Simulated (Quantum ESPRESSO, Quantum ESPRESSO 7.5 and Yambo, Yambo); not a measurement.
# A GW chain in Yambo: RbCl (Pm-3m)

Wanted: ground state, empty states, screening and self-energy for RbCl (Pm-3m).

Main program and level: Quantum ESPRESSO 7.5 and Yambo 5.3.0; LDA and many-body steps on it, plane waves.

### Step 1. Set-up

The structure is cubic, space group Pm-3m (No. 221). The conventional cell has a = 3.936 Å, b = 3.936 Å, c = 3.936 Å, α = 90.00°, β = 90.00°, γ = 90.00°. Nearest to Rb lie 8 Cl at 3.41 Å. Nearest to Cl lie 8 Rb at 3.41 Å. Farther neighbours and most contacts between anions are not listed.

The cell and positions are those that the Materials Project relaxed with its own functionals (PBE, PBE+U or r2SCAN), kept fixed. This is not the form that RbCl usually takes at ambient conditions.

### Step 2. Ground state

This step: Quantum ESPRESSO 7.5; DFT, LDA, plane waves, norm-conserving pseudopotentials.

The ground-state density comes first.

pw.in reads:

```
&control
  calculation = 'scf'
  prefix = 'x'
  outdir = 'o'
  pseudo_dir = 'pseudo'
/
&system
  ibrav = 0
  nat = 2
  ntyp = 2
  ecutwfc = 48.0
  nbnd = 13
  force_symmorphic = .true.
/
&electrons
  conv_thr = 1e-10
  electron_maxstep = 80
  mixing_beta = 0.5
/
ATOMIC_SPECIES
  Rb 85.468 Rb.upf
  Cl 35.45 Cl.upf
CELL_PARAMETERS angstrom
  3.9359705100 0.0000000000 0.0000000000
  0.0000000000 3.9359705100 0.0000000000
  0.0000000000 0.0000000000 3.9359705100
ATOMIC_POSITIONS crystal
  Rb 0.0000000000 0.0000000000 0.0000000000
  Cl 0.5000000000 0.5000000000 0.5000000000
K_POINTS automatic
  6 6 6 0 0 0
```

On the command line:

```console
$ OMP_NUM_THREADS=1 mpirun -n 4 pw.x -nk 4 -in pw.in > pw.out
```

The program printed:

```text
Program PWSCF v.7.5 starts

     This program is part of the open-source Quantum ESPRESSO suite
     for quantum simulation of materials; please cite
         "P. Giannozzi et al., J. Phys.:Condens. Matter 21 395502 (2009);
         "P. Giannozzi et al., J. Phys.:Condens. Matter 29 465901 (2017);
         "P. Giannozzi et al., J. Chem. Phys. 152 154105 (2020);
     in publications or presentations arising from this work. More details at
     Message from routine setup:
     using ibrav=0 with symmetry is DISCOURAGED, use correct ibrav instead

     G-vector sticks info

     bravais-lattice index     =            0
     lattice parameter (alat)  =       7.4379  a.u.
     unit-cell volume          =     411.4832 (a.u.)^3
     number of atoms/cell      =            2
     number of atomic types    =            2
     number of electrons       =        16.00
     number of Kohn-Sham states=           13
     kinetic-energy cutoff     =      48.0000  Ry
     charge density cutoff     =     192.0000  Ry
     scf convergence threshold =      1.0E-10
     mixing beta               =       0.5000
     number of iterations used =            8  plain     mixing
     Exchange-correlation= SLA  PW   NOGX NOGC
                           (   1   4   0   0   0   0   0)

     celldm(1)=   7.437906  celldm(2)=   0.000000  celldm(3)=   0.000000
     celldm(4)=   0.000000  celldm(5)=   0.000000  celldm(6)=   0.000000

     crystal axes: (cart. coord. in units of alat)
               a(1) = (   1.000000   0.000000   0.000000 )
               a(2) = (   0.000000   1.000000   0.000000 )
               a(3) = (   0.000000   0.000000   1.000000 )

     reciprocal axes: (cart. coord. in units 2 pi/alat)
               b(1) = (  1.000000  0.000000  0.000000 )
               b(2) = (  0.000000  1.000000  0.000000 )
               b(3) = (  0.000000  0.000000  1.000000 )
     Pseudo is Norm-conserving + core correction, Zval =  9.0
     Generated using ONCVPSP code by D. R. Hamann
     Using radial grid of 2226 points,  6 beta functions with:
     Pseudo is Norm-conserving + core correction, Zval =  7.0
     Generated using ONCVPSP code by D. R. Hamann
     Using radial grid of 1016 points,  6 beta functions with:
     Rb                9.00    85.46800     Rb( 1.00)
     Cl                7.00    35.45000     Cl( 1.00)

     48 Sym. Ops., with inversion, found

   Cartesian axes

     site n.     atom                  positions (alat units)
         1        Rb     tau(   1) = (   0.0000000   0.0000000   0.0000000  )
         2        Cl     tau(   2) = (   0.5000000   0.5000000   0.5000000  )

     number of k points=    20
                       cart. coord. in units 2pi/alat
        k(    1) = (   0.0000000   0.0000000   0.0000000), wk =   0.0092593
        k(    2) = (   0.0000000   0.0000000   0.1666667), wk =   0.0555556
        k(    3) = (   0.0000000   0.0000000   0.3333333), wk =   0.0555556
        k(    4) = (   0.0000000   0.0000000  -0.5000000), wk =   0.0277778
        k(    5) = (   0.0000000   0.1666667   0.1666667), wk =   0.1111111
        k(    6) = (   0.0000000   0.1666667   0.3333333), wk =   0.2222222
        k(    7) = (   0.0000000   0.1666667  -0.5000000), wk =   0.1111111
        k(    8) = (   0.0000000   0.3333333   0.3333333), wk =   0.1111111
        k(    9) = (   0.0000000   0.3333333  -0.5000000), wk =   0.1111111
        k(   10) = (   0.0000000  -0.5000000  -0.5000000), wk =   0.0277778
     [... 8 further rows ...]
        k(   19) = (   0.3333333  -0.5000000  -0.5000000), wk =   0.0555556
        k(   20) = (  -0.5000000  -0.5000000  -0.5000000), wk =   0.0092593

     Dense  grid:    18613 G-vectors     FFT dimensions: (  36,  36,  36)

     Initial potential from superposition of free atoms

     starting charge      15.9799, renormalised to      16.0000
     Starting wfcs are    9 randomized atomic wfcs +    4 random wfcs

     per-process dynamical memory:    16.7 Mb

     Self-consistent Calculation

     iteration #  1     ecut=    48.00 Ry     beta= 0.50

     Threshold (ethr) on eigenvalues was too large:
     Diagonalizing with lowered threshold

     total energy              =     -87.28568493 Ry
     estimated scf accuracy    <       0.06425354 Ry

     iteration #  2     ecut=    48.00 Ry     beta= 0.50

     total energy              =     -87.30030178 Ry
     estimated scf accuracy    <       0.00425237 Ry

     iteration #  3     ecut=    48.00 Ry     beta= 0.50

     total energy              =     -87.30051121 Ry
     estimated scf accuracy    <       0.00071966 Ry

     iteration #  4     ecut=    48.00 Ry     beta= 0.50

     total energy              =     -87.30054973 Ry
     estimated scf accuracy    <       0.00000481 Ry

     iteration #  5     ecut=    48.00 Ry     beta= 0.50

     total energy              =     -87.30055202 Ry
     estimated scf accuracy    <       0.00000038 Ry

     iteration #  6     ecut=    48.00 Ry     beta= 0.50

     total energy              =     -87.30055207 Ry
     estimated scf accuracy    <       0.00000002 Ry

     iteration #  7     ecut=    48.00 Ry     beta= 0.50

     total energy              =     -87.30055208 Ry
     estimated scf accuracy    <          7.7E-10 Ry

     iteration #  8     ecut=    48.00 Ry     beta= 0.50

     End of self-consistent calculation

          k = 0.0000 0.0000 0.0000 (  2325 PWs)   bands (ev):

   -22.0812  -9.9243  -5.9892  -5.9892  -5.9892   2.3070   2.3070   2.3070
     6.9272   8.3314   8.3314  13.2330  13.2330

          k = 0.0000 0.0000 0.1667 (  2305 PWs)   bands (ev):

   -22.0719  -9.9296  -6.0534  -5.9709  -5.9709   1.8397   2.2790   2.2790
     7.6010   8.5552   8.9402  13.0503  13.0504

          k = 0.0000 0.0000 0.3333 (  2316 PWs)   bands (ev):

   -22.0532  -9.9442  -6.1652  -5.9337  -5.9337   1.1058   2.2204   2.2204
     9.0283   9.1692  10.1471  12.8776  12.8776

          k = 0.0000 0.0000-0.5000 (  2360 PWs)   bands (ev):

     [... further k-points ...]

     highest occupied, lowest unoccupied level (ev):     2.4036    6.9272

!    total energy              =     -87.30055208 Ry
     estimated scf accuracy    <          5.7E-11 Ry

     The total energy is the sum of the following terms:
     one-electron contribution =     -13.99682691 Ry
     hartree contribution      =      12.90009835 Ry
     xc contribution           =     -23.02843708 Ry
     ewald contribution        =     -63.17538644 Ry

     convergence has been achieved in   8 iterations

     XML data file, charge density, pseudopotentials, collected wavefunctions

=------------------------------------------------------------------------------=
   JOB DONE.
=------------------------------------------------------------------------------=
```

Run time: 3.1 s. Hardware: 4 MPI ranks of Arm Neoverse V1, shared host; peak memory 0.25 GiB.

This step gave:

```yaml
total_energy: -1187.7845 eV
gap: 4.524 eV
k_of_the_valence_top: 0, -0.5, -0.5
k_of_the_conduction_bottom: 0, 0, 0
least_direct_gap: 4.620 eV
```

The gap is indirect, with the least direct gap 0.10 eV higher.

### Step 3. Bands along the symmetry lines

Levels along a band path, at the cheap level, show where the edges lie and whether the meshes to come will hold them.

pw.in reads:

```
&control
  calculation = 'bands'
  prefix = 'x'
  outdir = 'o'
  pseudo_dir = 'pseudo'
/
&system
  ibrav = 0
  nat = 2
  ntyp = 2
  ecutwfc = 48.0
  nbnd = 14
  force_symmorphic = .true.
/
&electrons
  conv_thr = 1e-9
  electron_maxstep = 80
  diago_full_acc = .true.
  diago_thr_init = 5e-6
/
ATOMIC_SPECIES
  Rb 85.468 Rb.upf
  Cl 35.45 Cl.upf
CELL_PARAMETERS angstrom
  3.9359705100 0.0000000000 0.0000000000
  0.0000000000 3.9359705100 0.0000000000
  0.0000000000 0.0000000000 3.9359705100
ATOMIC_POSITIONS crystal
  Rb 0.0000000000 0.0000000000 0.0000000000
  Cl 0.5000000000 0.5000000000 0.5000000000
K_POINTS crystal
  50
  0.00000000 0.00000000 0.00000000 1
  0.00000000 0.06250000 0.00000000 1
  0.00000000 0.12500000 0.00000000 1
  0.00000000 0.18750000 0.00000000 1
  0.00000000 0.25000000 0.00000000 1
  0.00000000 0.31250000 0.00000000 1
  0.00000000 0.37500000 0.00000000 1
  0.00000000 0.43750000 0.00000000 1
  0.00000000 0.50000000 0.00000000 1
  0.06250000 0.50000000 0.00000000 1
  0.12500000 0.50000000 0.00000000 1
  0.18750000 0.50000000 0.00000000 1
  0.25000000 0.50000000 0.00000000 1
  0.31250000 0.50000000 0.00000000 1
  0.37500000 0.50000000 0.00000000 1
  0.43750000 0.50000000 0.00000000 1
  0.50000000 0.50000000 0.00000000 1
  0.43750000 0.43750000 0.00000000 1
  0.37500000 0.37500000 0.00000000 1
  0.31250000 0.31250000 0.00000000 1
  0.25000000 0.25000000 0.00000000 1
  0.18750000 0.18750000 0.00000000 1
  0.12500000 0.12500000 0.00000000 1
  0.06250000 0.06250000 0.00000000 1
  0.00000000 0.00000000 0.00000000 1
  0.06250000 0.06250000 0.06250000 1
  0.12500000 0.12500000 0.12500000 1
  0.18750000 0.18750000 0.18750000 1
  0.25000000 0.25000000 0.25000000 1
  0.31250000 0.31250000 0.31250000 1
  0.37500000 0.37500000 0.37500000 1
  0.43750000 0.43750000 0.43750000 1
  0.50000000 0.50000000 0.50000000 1
  0.43750000 0.50000000 0.43750000 1
  0.37500000 0.50000000 0.37500000 1
  0.31250000 0.50000000 0.31250000 1
  0.25000000 0.50000000 0.25000000 1
  0.18750000 0.50000000 0.18750000 1
  0.12500000 0.50000000 0.12500000 1
  0.06250000 0.50000000 0.06250000 1
  0.00000000 0.50000000 0.00000000 1
  0.50000000 0.50000000 0.50000000 1
  0.50000000 0.50000000 0.43750000 1
  0.50000000 0.50000000 0.37500000 1
  0.50000000 0.50000000 0.31250000 1
  0.50000000 0.50000000 0.25000000 1
  0.50000000 0.50000000 0.18750000 1
  0.50000000 0.50000000 0.12500000 1
  0.50000000 0.50000000 0.06250000 1
  0.50000000 0.50000000 0.00000000 1
```

The program printed:

```text
[banner, memory and clock lines left out]
Program PWSCF v.7.5 starts

     Atomic positions and unit cell read from directory:
     o/x.save/

     Message from routine setup:
     using ibrav=0 with symmetry is DISCOURAGED, use correct ibrav instead

     G-vector sticks info

     bravais-lattice index     =            0
     lattice parameter (alat)  =       7.4379  a.u.
     unit-cell volume          =     411.4832 (a.u.)^3
     number of atoms/cell      =            2
     number of atomic types    =            2
     number of electrons       =        16.00
     number of Kohn-Sham states=           14
     kinetic-energy cutoff     =      48.0000  Ry
     charge density cutoff     =     192.0000  Ry
     Exchange-correlation= SLA  PW   NOGX NOGC
                           (   1   4   0   0   0   0   0)

     celldm(1)=   7.437906  celldm(2)=   0.000000  celldm(3)=   0.000000
     celldm(4)=   0.000000  celldm(5)=   0.000000  celldm(6)=   0.000000

     crystal axes: (cart. coord. in units of alat)
               a(1) = (   1.000000   0.000000   0.000000 )
               a(2) = (   0.000000   1.000000   0.000000 )
               a(3) = (   0.000000   0.000000   1.000000 )

     reciprocal axes: (cart. coord. in units 2 pi/alat)
               b(1) = (  1.000000  0.000000  0.000000 )
               b(2) = (  0.000000  1.000000  0.000000 )
               b(3) = (  0.000000  0.000000  1.000000 )
     Pseudo is Norm-conserving + core correction, Zval =  9.0
     Generated using ONCVPSP code by D. R. Hamann
     Using radial grid of 2226 points,  6 beta functions with:
     Pseudo is Norm-conserving + core correction, Zval =  7.0
     Generated using ONCVPSP code by D. R. Hamann
     Using radial grid of 1016 points,  6 beta functions with:
     Rb                9.00    85.46800     Rb( 1.00)
     Cl                7.00    35.45000     Cl( 1.00)

     48 Sym. Ops., with inversion, found

   Cartesian axes

     site n.     atom                  positions (alat units)
         1        Rb     tau(   1) = (   0.0000000   0.0000000   0.0000000  )
         2        Cl     tau(   2) = (   0.5000000   0.5000000   0.5000000  )

     number of k points=    50
                       cart. coord. in units 2pi/alat
        k(    1) = (   0.0000000   0.0000000   0.0000000), wk =   0.0400000
        k(    2) = (   0.0000000   0.0625000   0.0000000), wk =   0.0400000
        k(    3) = (   0.0000000   0.1250000   0.0000000), wk =   0.0400000
[...]
[... 38 further rows ...]
        k(   49) = (   0.5000000   0.5000000   0.0625000), wk =   0.0400000
        k(   50) = (   0.5000000   0.5000000   0.0000000), wk =   0.0400000

     Dense  grid:    18613 G-vectors     FFT dimensions: (  36,  36,  36)

     The potential is recalculated from file :
     o/x.save/charge-density

     Starting wfcs are    9 randomized atomic wfcs +    5 random wfcs

     Band Structure Calculation

     End of band structure calculation

          k = 0.0000 0.0000 0.0000 (  2325 PWs)   bands (ev):

   -22.0811  -9.9243  -5.9892  -5.9892  -5.9892   2.3071   2.3071   2.3071
     6.9272   8.3314   8.3314  13.2330  13.2331  13.2331

          k = 0.0000 0.0625 0.0000 (  2321 PWs)   bands (ev):

   -22.0797  -9.9250  -5.9994  -5.9864  -5.9864   2.2290   2.3029   2.3029
     7.0328   8.3632   8.4233  13.2006  13.2006  13.2589

          k = 0.0000 0.1250 0.0000 (  2317 PWs)   bands (ev):

   -22.0757  -9.9272  -6.0275  -5.9785  -5.9785   2.0215   2.2908   2.2908
     7.3260   8.4581   8.6868  13.1176  13.1176  13.3354

[...]
k = 0.5000 0.5000 0.0625 (  2320 PWs)   bands (ev):

   -22.0087  -9.7178  -6.4600  -6.4600  -5.8823   1.5241   1.5241   2.3424
     8.3338   9.1525  11.0410  11.0410  13.7717  13.7717

          k = 0.5000 0.5000 0.0000 (  2296 PWs)   bands (ev):

   -22.0100  -9.7223  -6.4649  -6.4649  -5.8633   1.5398   1.5398   2.4037
     8.2412   9.0418  11.0421  11.0421  13.8248  13.8248

     XML data file, pseudopotentials, collected wavefunctions
```

The job ended after 2.9 s (4 MPI ranks; peak memory 0.24 GiB; 11 s of CPU time).

Numbers from this step:

- gap: 4.524 eV
- k of the valence top: 0.5, 0.5, 0
- k of the conduction bottom: 0, 0, 0
- least direct gap: 4.620 eV

The gap is 4.524 eV, as in the run before at this level.

Electronic bands along the path, in eV, zero at the top of the highest filled band; v1 is the highest filled band, c1 the lowest empty one:

```csv
point,v4,v3,v2,v1,c1,c2,c3,c4
Γ,-8.39,-0.10,-0.10,-0.10,4.52,5.93,5.93,10.83
halfway,-8.36,-0.95,-0.15,-0.15,5.87,6.42,7.15,10.53
X,-8.32,-1.61,-0.21,-0.21,7.29,7.81,7.97,9.49
halfway,-8.29,-1.24,-0.57,-0.11,6.63,7.29,8.85,9.41
M,-8.27,-0.86,-0.86,0.00,5.84,6.64,8.64,8.64
halfway,-8.32,-0.95,-0.55,-0.13,6.37,6.96,8.04,9.51
Γ,-8.39,-0.10,-0.10,-0.10,4.52,5.93,5.93,10.83
halfway,-8.50,-0.73,-0.67,-0.67,7.37,8.08,8.08,8.65
R,-8.73,-1.27,-1.27,-1.27,9.31,9.31,9.31,9.53
halfway,-8.53,-1.14,-0.79,-0.48,7.45,7.85,8.09,9.24
X,-8.32,-1.61,-0.21,-0.21,7.29,7.81,7.97,9.49
jump to R,-8.73,-1.27,-1.27,-1.27,9.31,9.31,9.31,9.53
halfway,-8.51,-1.07,-1.07,-0.71,7.20,8.06,8.71,8.71
M,-8.27,-0.86,-0.86,0.00,5.84,6.64,8.64,8.64
```

The electronic bands as a text plot (rows in eV, shown from -8.0 to 9.3 only):

```
    8.9 |           ++++++++            ++ +++  ++  ++++  +++++++
    8.2 |     ++++++        ++          +++++    ++++ ++++ +++
    7.5 |   ++ ++++++      +  +       ++++        ++++++++   ++
    6.7 |  ++++    +++++++++++++     +++                      +++
    6.0 |++++        ++++++ +++++++++                          ++
    5.3 |  +                   +     +
    4.6 |++                     +++++
    3.9 |
    3.1 |
    2.4 |
    1.7 |
    1.0 |
    0.3 |            ******                                     *
   -0.5 |*************    *****************       ********   ***
   -1.2 |   ***   ************            **************  *******
   -1.9 |      ***                                      **
   -2.6 |
   -3.3 |
   -4.0 |
   -4.8 |
   -5.5 |
   -6.2 |
   -6.9 |
   -7.6 |
         Γ      X      M          Γ            R        X|R     M
```

(Part 1 of 3 ends here.)

[Paths, hosts, dates, memory and timing lines, banners, echoed tables and standing remarks are left out of the program output.]

[Logs are printed without paths, hosts, clocks, repeated set-up lines and the standing remarks that a program may print on its own settings, such as how far it seeks lower states.]

[Runs of the session that timed out or met a known fault of the program may be left out.]

[Hosts, paths, dates, database ids (printed as entryN), source tags and the programs' standing remarks are cut or masked in the printed files.]
